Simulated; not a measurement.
**How GaP absorbs and reflects light**

Wanted: where GaP starts to absorb, how strongly, and its refractive index.

Method: DFT, PBE, plane-wave PAW, default files, scalar-relativistic, independent-particle optical response without local fields.

## (1) The structure

Symmetry: F-43m, No. 216, cubic system. Conventional cell: a = 5.451 Å, b = 5.451 Å, c = 5.451 Å, α = 90.00°, β = 90.00°, γ = 90.00°. Nearest to Ga lie 4 P at 2.36 Å. P has 4 Ga at 2.36 Å nearest. Farther neighbours are not listed.

## (2) Ground state and bands

The self-consistent density comes first; it also tells whether there is a gap, which decides the occupations and the need for a Drude term.

This step: DFT, PBE, plane-wave PAW, default files, scalar-relativistic, ground state.

The input, input.yaml:

```yaml
crystal:
  lattice:
    - [0.0, 2.72525, 2.72525]
    - [2.72525, 0.0, 2.72525]
    - [2.72525, 2.72525, 0.0]
  atoms:
    - { symbol: Ga, position: [0.0, 0.0, 0.0] }
    - { symbol: P, position: [0.75, 0.75, 0.75] }
kpoints:
  mp_grid: { grid: [7, 7, 7] }
  band_path:
    path:
      - [[0.0, 0.0, 0.0], [0.5, 0.0, 0.5], [0.5, 0.25, 0.75], [0.375, 0.375, 0.75], [0.0, 0.0, 0.0], [0.5, 0.5, 0.5], [0.625, 0.25, 0.625], [0.5, 0.25, 0.75], [0.5, 0.5, 0.5], [0.375, 0.375, 0.75]]
      - [[0.625, 0.25, 0.625], [0.5, 0.0, 0.5]]
    npoints: 6
scf:
  occupations: { method: fermi_dirac, width: 0.05 }
  n_extra_bands: 6
hamiltonian:
  xc: pbe
  pseudopotentials: { kind: paw }
output:
  forces: true
  stress: true
  populations: true
  write_bands: true
  write_density: true
  write_potential: true
  elf: true
  volumetric_format: npy
```

The run is started by

```bash
dft run input.yaml --threads 4 --pin off --max-ram 8192MiB --backend cpu --events-out ev --progress --plain --runs-dir out
```

Numbers of over 12 decimals in the logs are rounded to 6 here.

What it wrote:

```text
scf.n_extra_bands = 6 over 9 filled bands (N_el = 18.0): the run solves 15 bands
Engine: dft, aarch64-unknown-linux-gnu
Pseudopotentials: kind: paw
Pseudopotential: Ga, paw, valence charge 13, recommended cutoff 420 eV (normal), Ga.paw
Pseudopotential: P, paw, valence charge 5, recommended cutoff 420 eV (normal), P.paw
Functional definition: PBE
  parameter kappa = 0.804
  parameter beta = 0.066725
  exchange = pbe_x(kappa = kappa, mu = beta*pi^2/3)
  correlation = pbe_c(beta = beta)
Crystal: 2 atoms, lattice volume = 40.481 Å³
Basis set: ecut = 420 eV, 749 PW (Γ), exchange–correlation on 54×54×54 points (8 copies of the dense FFT grid, shifted against one another)
Bands: 15, of which v1, the nominal top of the filled ones, is band 9 counted from 1 (8 counted from 0)
Symmetry: 24 space group operations
Space group: F-43m (ITA 216), of the structure as read, at distance tolerance 3.4e-5 Å
k-points: 20 of 343 (time reversal used)
Non-local potential: Ga, projectors of the file, l = 0: 2, l = 1: 2, l = 2: 3, l = 3: 1
Non-local potential: P, projectors of the file, l = 0: 2, l = 1: 2, l = 2: 2
PAW form: soft (Blöchl's): semilocal exchange-correlation on the pseudo side does not see the compensation charge
PAW one-centre angular grid: Ga, 590 points (default); XC on 64 Gauss nodes
PAW one-centre angular grid: P, 110 points (default); XC on 64 Gauss nodes
Initial density: superposition of atomic densities (neutral atoms: chi_scale 0, normalization atom), corrected by the library's trained network
Initial wavefunctions: pseudopotential atomic-orbital guess
Functional: x = pbe(κ = 0.804, μ = 0.219515), c = pbe(β = 0.066725)
SCF iter   1: F=—  HF=-4539.545081 eV  |F-HF|=—  |Δ(HF+E_count)|=         —  Δρ=1.90e-3  dr2=1.48e-3  ethr=1.77e-3  ⟨swp⟩=6.2  Hψ=1904  notcnv=0  defer=1
preconditioner: auto → none  [insulator: Δε(μ)=1.580 eV  Ē_g=17.205 eV  σ=0.050 eV  W_gap=1.00  n_scr=14 (ndim 8)  ℏωp=24.8 eV  f_vac=0.011  D(μ)=0.00/eV (n_scr^D=0)  ε∞_Penn≈3.1]
SCF iter   2: F=—  HF=-4539.544647 eV  |F-HF|=—  |Δ(HF+E_count)|=   4.35e-4  Δρ=1.82e-3  dr2=8.53e-4  ethr=8.20e-6  ⟨swp⟩=2.2  Hψ=682  notcnv=0  defer=18
SCF iter   3: F=—  HF=-4539.544192 eV  |F-HF|=—  |Δ(HF+E_count)|=   4.55e-4  Δρ=7.51e-4  dr2=1.45e-4  ethr=4.74e-6  ⟨swp⟩=2.0  Hψ=380  notcnv=0  defer=18
SCF iter   4: F=—  HF=-4539.544225 eV  |F-HF|=—  |Δ(HF+E_count)|=   3.36e-5  Δρ=3.43e-4  dr2=2.42e-5  ethr=8.04e-7  ⟨swp⟩=2.0  Hψ=454  notcnv=0  defer=18
SCF iter   5: F=—  HF=-4539.544218 eV  |F-HF|=—  |Δ(HF+E_count)|=   7.13e-6  Δρ=9.95e-5  dr2=3.08e-6  ethr=1.34e-7  ⟨swp⟩=2.0  Hψ=425  notcnv=0  defer=18
SCF iter   6: F=—  HF=-4539.544218 eV  |F-HF|=—  |Δ(HF+E_count)|=   3.53e-7  Δρ=6.25e-5  dr2=7.88e-7  ethr=1.71e-8  ⟨swp⟩=3.0  Hψ=466  notcnv=0  defer=18
SCF iter   7: F=-4539.544218 eV  HF=-4539.544218 eV  |F-HF|=5.60e-8  |Δ(HF+E_count)|=   2.82e-7  Δρ=1.56e-5  dr2=4.63e-8  ethr=5.56e-10  ⟨swp⟩=12.7  Hψ=2370  notcnv=0
SCF 1 converged in 7 iterations: F = -4539.544218 eV  dr2 = 4.63e-8
  greatest PAW one-centre occupation: 0.994 electrons in one spin orbital (limit 2), on the Ga atom at site 0 (counted from 0), in its partial waves of l = 2
NSCF: frozen V_eff on 62 k-points
SCF converged after 7 iterations
Free energy (F): -4539.544218 eV
Harris-Foulkes:  -4539.544218 eV  (|F-HF|=5.60e-8)
Internal energy: -4539.544218 eV  (E = F + TS)
E sigma→0 (E₀):  -4539.544218 eV
Fermi energy:    7.863518 eV
--- Per-component energies (eV) ---
  E_band       = -58.210627
  E_kinetic    = 186.331562
  E_local      = -2200.483588  (includes V_loc(G=0)·N_el)
  E_nonlocal   = 458.841736
  E_hartree    = 1017.572025
  E_xc         = -130.787491
  E_vxc        = -119.040424  (∫ρ·V_xc dr)
  E_paw        = -2558.373414  (= ΣΔE_a)
  E_vpaw       = -418.991132  (= ΣTr[D̂ρ^β])
  E_aug_tail   = -0.000104  (compensation charges beyond the density's cutoff)
  E_ewald      = -1312.644944
  E_smearing   = -0.000000  (= −TS)
  E_closure    = 0.000000  (closes the sum)
  Σ components = -4539.544218   (vs F -4539.544218, Δ=0.00e0)
--- Forces (eV/Å), atoms counted from 1 ---
  atom   1  Ga    -0.00000000     0.00000000    -0.00000000
  atom   2  P      0.00000000     0.00000000     0.00000000
  max |Σ_I F_I| component: 3.01e-17 eV/Å
--- Stress (GPa, compression-positive) ---
        2.509852      -0.000000      -0.000000
       -0.000000       2.509852       0.000000
        0.000000       0.000000       2.509852
  P = ⅓ Tr σ = 2.5099 GPa (25.099 kbar)
--- Band table (eV; the first three rows and the last of 20) ---
  k-point 0: bands = [... 5 lower, -5.4049, 7.0878, 7.0878, 7.0878, 8.9157, 10.9716, 10.9716, 10.9716, ... 2 higher]
  k-point 1: bands = [... 5 lower, -5.1415, 5.1360, 6.7992, 6.7992, 9.5383, 11.4059, 11.4059, 11.7779, ... 2 higher]
  k-point 2: bands = [... 5 lower, -4.4115, 2.6147, 6.3116, 6.3116, 9.1262, 11.8835, 11.8835, 14.0040, ... 2 higher]
  k-point 19: bands = [... 5 lower, -2.4563, 0.6014, 3.2078, 4.2913, 10.6250, 12.4021, 13.4390, 14.1338, ... 2 higher]
--- Löwdin populations: 2 sites ---
  site symbol       q [e]
     0     Ga     12.9488
     1      P      5.0004
  spilling = 0.002822 (of n_electrons = 18.000000)
```

Wall time 1.6 s (4 threads of Arm Neoverse V1, shared host); peak memory 0.31 GiB.

Read-outs, printed or worked out from the files:

| Property | Result |
| --- | --- |
| free energy | -4539.5442 eV |
| Fermi energy | 7.864 eV |
| gap by band count | 1.591 eV |
| electrons | 18 |
| symmetry operations | 24 |
| pressure | 2.510 GPa |
| volume | 40.48 Å³ |
| gap on the path | 1.592 eV |
| least direct gap on the path | 1.828 eV |

There is a gap, 1.59 eV on the path, so no carriers' term is needed. The cell is left with a pressure of 2.5 GPa, as it stands unrelaxed at this level.

Electronic bands along the path, in eV, zero at the Fermi level; v1 is the highest filled band, c1 the lowest empty one:

```csv
point,v4,v3,v2,v1,c1,c2,c3,c4
Γ,-13.27,-0.78,-0.78,-0.78,1.05,3.11,3.11,3.11
halfway,-12.23,-4.45,-2.46,-2.46,1.41,2.94,5.96,5.96
X,-10.30,-7.53,-3.46,-3.46,0.88,1.05,9.80,9.80
halfway,-10.26,-7.43,-3.94,-3.87,1.99,2.17,7.71,7.80
W,-10.21,-7.33,-4.35,-4.20,3.92,4.09,5.33,5.37
halfway,-10.28,-7.32,-4.60,-3.58,2.39,4.08,6.19,6.57
K,-10.34,-7.32,-4.71,-3.03,1.41,4.02,7.45,7.48
halfway,-12.13,-5.02,-3.22,-1.44,2.51,4.21,4.22,5.09
Γ,-13.27,-0.78,-0.78,-0.78,1.05,3.11,3.11,3.11
halfway,-12.49,-4.65,-1.44,-1.44,1.38,3.96,3.96,5.57
L,-11.20,-7.41,-1.89,-1.89,0.90,3.94,3.94,7.50
halfway,-10.89,-7.23,-3.74,-2.39,2.00,4.12,5.17,7.02
U,-10.34,-7.32,-4.71,-3.03,1.41,4.02,7.45,7.48
halfway,-10.28,-7.32,-4.60,-3.58,2.39,4.08,6.19,6.57
W,-10.21,-7.33,-4.35,-4.20,3.92,4.09,5.33,5.37
halfway,-10.80,-7.19,-3.97,-2.71,2.68,3.52,5.67,7.13
L,-11.20,-7.41,-1.89,-1.89,0.90,3.94,3.94,7.50
halfway,-10.89,-7.23,-3.74,-2.39,2.00,4.12,5.17,7.02
K,-10.34,-7.32,-4.71,-3.03,1.41,4.02,7.45,7.48
jump to U,-10.34,-7.32,-4.71,-3.03,1.41,4.02,7.45,7.48
halfway,-10.28,-7.48,-4.01,-3.35,1.07,1.98,8.74,8.88
X,-10.30,-7.53,-3.46,-3.46,0.88,1.05,9.80,9.80
```

The electronic bands as a text plot (rows in eV, shown from -8.8 to 6.8 only):

```
    6.5 |  ++       +  +  +                  ++ +           +
    5.8 |    +       ++   +           +      +   + +++      +
    5.2 |             +   +++++             +     ++       +
    4.5 |  ++                +++    ++     + ++       +   + +
    3.9 |            +++++   +++++  +++++++++  ++++++  +++++ +
    3.2 |+++++       +         +++++             + ++++       +
    2.6 | +         +  +   ++++                      +
    1.9 | +++ ++          +    +++  ++     +++  +     +   +++  +
    1.3 |+   +++++++    ++        ++  ++  +   ++       + +   ++++
    0.6 |       ++                      ++              +       +
    0.0 |
   -0.7 |*                      ****
   -1.3 | *                  *****  ***
   -2.0 | ***              **  *** *   *****          *****
   -2.6 |    *            *                 ***      * *   **
   -3.3 |  ** *****    ***   ***    **     *   **   * *   *  ****
   -3.9 |          ****    **               *    *** *     *   *
   -4.6 |    *       ******           *      ********       ***
   -5.2 |                    **
   -5.9 |     **                       *
   -6.5 |                  **
   -7.2 |       *   *******             ***********************
   -7.8 |        ***                                           **
   -8.5 |
         Γ       X    W  K        Γ      L     U  W     L   K|U X
```

Electrostatic potential energy in the ac plane of a cell with a along [110], b along [-110] and c along [001] of the cube at fractional y = 0.000, with atoms of Ga and P within 0.2 Å of it. With pseudopotentials it is smooth inside the atoms' cores, unlike the true potential.

Values in eV, 8 rows by 16 columns, each cell a mean:
```
-15 -10   5  10  10   7  -4 -14 -15 -10   5  10  10   7  -4 -14
  2   6   9  10  11  10   7   3   2   6   9  10  11  10   7   3
 10  11  11  11  11  11  11  10  10  11  11  11  11  11  11  10
 11  11  11  10  10  10  11  11  11  11  11  10  10  10  11  11
 11  10   6  -2  -4   4   9  11  11  10   6  -2  -4   4   9  11
 10   8 -10 -46 -51 -24   5   9  10   8 -10 -46 -51 -24   5   9
 -3   2  -6 -37 -43 -17   2  -2  -3   2  -6 -37 -43 -17   2  -2
-15 -12   3   4   3   4  -7 -15 -15 -12   3   4   3   4  -7 -15
```

ELF in the ac plane of a cell with a along [110], b along [-110] and c along [001] of the cube at fractional y = 0.000, with atoms of Ga and P within 0.2 Å of it. It is the smooth field of the valence electrons, not physical close to the nuclei.

Values, 8 rows by 16 columns, each cell a mean:
```
0.11 0.21 0.24 0.22 0.20 0.24 0.24 0.13 0.11 0.21 0.24 0.22 0.20 0.24 0.24 0.13
0.25 0.21 0.11 0.03 0.02 0.08 0.18 0.24 0.25 0.21 0.11 0.03 0.02 0.08 0.18 0.24
0.11 0.07 0.03 0.03 0.03 0.03 0.05 0.10 0.11 0.07 0.03 0.03 0.03 0.03 0.05 0.10
0.02 0.03 0.12 0.26 0.29 0.17 0.05 0.02 0.02 0.03 0.12 0.26 0.29 0.17 0.05 0.02
0.04 0.21 0.52 0.70 0.72 0.61 0.32 0.07 0.04 0.21 0.52 0.70 0.72 0.61 0.32 0.07
0.20 0.54 0.71 0.29 0.18 0.61 0.65 0.29 0.20 0.54 0.71 0.29 0.18 0.61 0.65 0.29
0.26 0.55 0.85 0.54 0.39 0.82 0.70 0.32 0.26 0.55 0.85 0.54 0.39 0.82 0.70 0.32
0.11 0.23 0.56 0.72 0.71 0.66 0.33 0.10 0.11 0.23 0.56 0.72 0.71 0.66 0.33 0.10
```

## (3) Spectrum

The spectrum is a sum over vertical transitions between filled and empty bands at the fixed density, so many empty bands are needed.

This step: DFT, PBE, plane-wave PAW, default files, scalar-relativistic, independent-particle optical response without local fields.

input.yaml, the sections that differ from step 2:

```yaml
kpoints:
  mp_grid: { grid: [7, 7, 7] }
scf:
  occupations: { method: fixed }
output:
  optics:
    e_range: [0, 22]
    de: 0.05
    sigma: 0.2
    nscf_kmesh: { grid: [12, 12, 12] }
    bands: { spectra_wanted_up_to: 22 }
# crystal, hamiltonian: as in step 2
```

What it wrote:

```text
[...]
Crystal: 2 atoms, lattice volume = 40.481 Å³
Basis set: ecut = 420 eV, 749 PW (Γ)
Bands: 13, of which v1, the nominal top of the filled ones, is band 9 counted from 1 (8 counted from 0)
Symmetry: 24 space group operations
[...]
k-points: 20 of 343 (time reversal used)
[...]
SCF iter   1: F=—  HF=-4539.545166 eV  |F-HF|=—  |Δ(HF+E_count)|=         —  Δρ=1.51e-3  dr2=1.18e-3  ethr=1.77e-3  ⟨swp⟩=5.0  Hψ=1374  notcnv=0  defer=35
[...]
SCF iter   9: F=-4539.544212 eV  HF=-4539.544212 eV  |F-HF|=9.09e-12  |Δ(HF+E_count)|=  2.91e-11  Δρ=2.00e-7  dr2=7.62e-12  ethr=1.00e-12  ⟨swp⟩=6.4  Hψ=1364  notcnv=0
SCF 1 converged in 9 iterations: F = -4539.544212 eV  dr2 = 7.62e-12
[...]
NSCF: frozen V_eff on 72 k-points
[...]
output.optics: what the bands over the 34 summed would add to eps1, eps2 and the energy-loss function is held between a lower and an upper bound (7 Lanczos steps). eps1, eps2 and their loss function (loss_summed_bands) are given on every row as the summed bands alone make them. Along an axis, on a row where the two bounds hold the loss function to about 1 % of the greater of itself and 0.5 % of |1/eps|, its cell (loss_completed) is given, with the completed eps1 and eps2 that it is formed of (a cell that is left empty reads nan in the table and null in the record). The two bounds hold it so along every axis on all 441 rows up to 22.000 eV. [rest of the remark cut]
SCF converged after 9 iterations
Free energy (F): -4539.544212 eV
[...]
Internal energy: -4539.544212 eV  (E = F + TS)
E sigma→0 (E₀):  -4539.544212 eV
Fermi energy:    7.087828 eV
[...]
--- Band table (eV; the first three rows and the last of 20) ---
  k-point 0: bands = [... 5 lower, -5.4049, 7.0878, 7.0878, 7.0878, 8.9157, 10.9716, 10.9716, 10.9716]
  k-point 1: bands = [... 5 lower, -5.1414, 5.1360, 6.7992, 6.7992, 9.5384, 11.4059, 11.4059, 11.7779]
  k-point 2: bands = [... 5 lower, -4.4115, 2.6147, 6.3116, 6.3116, 9.1263, 11.8835, 11.8835, 14.0040]
  k-point 19: bands = [... 5 lower, -2.4562, 0.6014, 3.2078, 4.2914, 10.6250, 12.4021, 13.4391, 14.1338]
```

The job ended after 8.3 s (4 threads; peak memory 0.58 GiB).

Read-outs, printed or worked out from the files:

```
electronic dielectric constant ε∞, mean over x, y and z (by symmetry where fewer were run)                                                          : 10.90
absorption onset, first axis (α over 10⁴ cm⁻¹, or the direct gap if that lies higher)                                                               : 1.903 eV
main peak of Im epsilon, first axis                                                                                                                 : 4.480 eV
centre of weight of the strongest loss peak in the window                                                                                           : 15.97 eV
photocurrent from vertical transitions in a film 500 nm thick on a perfect mirror (two passes), AM1.5G, no front reflection, all carriers collected : 16.75 mA/cm²
least direct gap on the mesh                                                                                                                        : 1.828 eV
bands summed                                                                                                                                        : 34
spectra valid up to                                                                                                                                 : 33.75 eV
program's estimate of the k-sum error in Im epsilon                                                                                                 : 0.09 %
electrons in the f-sum                                                                                                                              : 9.008
```

The Im ε, any direction has structure finer than the step of the table below, so its rows give means over 1 eV, whole bins alone (the curve runs from 0 to 22 eV). Peaks (eV: height): 4.5: 34.1.

Im ε, any direction against photon energy; means over each step:

```csv
photon energy (eV),"Im ε, any direction"
1,1.6e-4
2,0.692
3,9.86
4,19.7
5,17.9
6,10.1
7,4.73
8,2.72
9,2.16
10,1.42
11,0.906
12,0.612
13,0.437
14,0.323
15,0.226
16,0.191
17,0.230
18,0.193
19,0.225
20,0.199
21,0.149
```

Table of Re ε, any direction by photon energy:

```csv
photon energy (eV),"Re ε, any direction"
0,10.9
1,11.6
2,14.8
3,17.3
4,17.2
5,-7.13
6,-7.39
7,-5.43
8,-3.51
9,-2.85
10,-2.13
11,-1.59
12,-1.09
13,-0.754
14,-0.439
15,-0.228
16,0.0265
17,0.181
18,0.241
19,0.332
20,0.394
21,0.398
22,0.499
```

The reflectivity at normal incidence, any direction by photon energy; read off at these points:

```csv
photon energy (eV),"reflectivity at normal incidence, any direction (%)"
0.00,28.6
0.50,28.9
1.00,29.8
1.50,31.4
2.00,34.5
2.50,39.3
3.00,43.8
3.50,40.9
4.00,47.6
4.50,60.9
4.70,64.2
5.00,60.3
5.50,53.1
6.00,61.5
6.50,62.2
7.00,63.1
7.50,62.5
8.00,60.6
8.50,53.0
9.00,58.4
9.50,58.5
10.00,57.8
10.50,60.3
11.00,60.7
11.25,61.1
11.50,61.0
12.00,60.5
12.50,57.7
13.00,59.5
13.50,57.4
14.00,54.0
14.50,52.8
15.00,50.5
15.50,43.1
16.00,28.8
16.50,19.4
17.00,14.1
17.50,14.4
18.00,11.1
18.50,7.64
19.00,7.32
19.50,7.18
20.00,5.44
20.50,5.99
21.00,5.25
21.50,3.90
22.00,3.08
```

Table of loss function −Im 1/ε at q → 0, any direction by energy loss; read off at these points:

```csv
energy loss (eV),"loss function −Im 1/ε at q → 0, any direction"
1.0,0
2.0,0.00277
3.0,0.0277
4.0,0.0291
5.0,0.0552
6.0,0.0639
7.0,0.0907
8.0,0.137
9.0,0.169
10.0,0.219
11.0,0.271
12.0,0.387
13.0,0.569
14.0,1.09
15.0,2.19
15.8,5.35
16.0,5.21
17.0,2.69
18.0,1.98
19.0,1.46
20.0,1.04
21.0,0.820
22.0,0.454
```

Values under 1 per cm are given as 1. Absorption coefficient, any direction against photon energy:

photon energy (eV), log10 absorption coefficient, any direction (1/cm) and a bar:
```
     0.00        0.0 
     1.00        0.0 
     2.00        4.2 ####################
     3.00        5.6 ###########################
     4.00        5.9 ############################
     5.00        6.2 ##############################
     6.00        6.3 ##############################
     7.00        6.2 ##############################
     8.00        6.2 ##############################
     9.00        6.2 ##############################
    10.00        6.2 ##############################
    11.00        6.2 #############################
    12.00        6.1 #############################
    13.00        6.1 #############################
    14.00        6.0 #############################
    15.00        5.9 ############################
    16.00        5.7 ###########################
    17.00        5.6 ###########################
    18.00        5.5 ##########################
    19.00        5.6 ###########################
    20.00        5.5 ##########################
    21.00        5.4 ##########################
    22.00        5.3 #########################
```

At chosen wavelengths:

```csv
wavelength (nm),n,k,R (%),1/α
800,3.58,0.001,31.7,57 µm
633,3.82,0.067,34.2,749 nm
532,4.10,0.161,37.0,262 nm
450,4.75,0.822,43.7,44 nm
308,4.60,2.000,47.9,12 nm
248,2.14,3.422,60.3,5.8 nm
193,1.22,2.828,62.2,5.4 nm
```

Rows near the edge hang on the gap, which this functional as a rule makes too small, and phonon-assisted absorption is left out.

Through 1 µm of it, D65 light comes out orange, dark (x = 0.609, y = 0.388; 3 % transmitted). A larger true gap would move the edge to shorter wavelengths and change the colour.

The f-sum over the summed bands holds 9.0 of the cell's 18 electrons outside the frozen cores, 10 of which lie in bands more than 12 eV below the Fermi level, whose transitions come at higher energies. Up to 22 eV the strength has a mean oscillator energy of 5.1 eV, close to the main peak.

[end of part 1 of 2]

[Logs are printed without paths, hosts, clocks, repeated set-up lines and the standing remarks that a program may print on its own settings, such as how far it seeks lower states.]

[Hosts, paths, dates, database ids (printed as entryN), source tags and the programs' standing remarks are cut or masked in the printed files.]
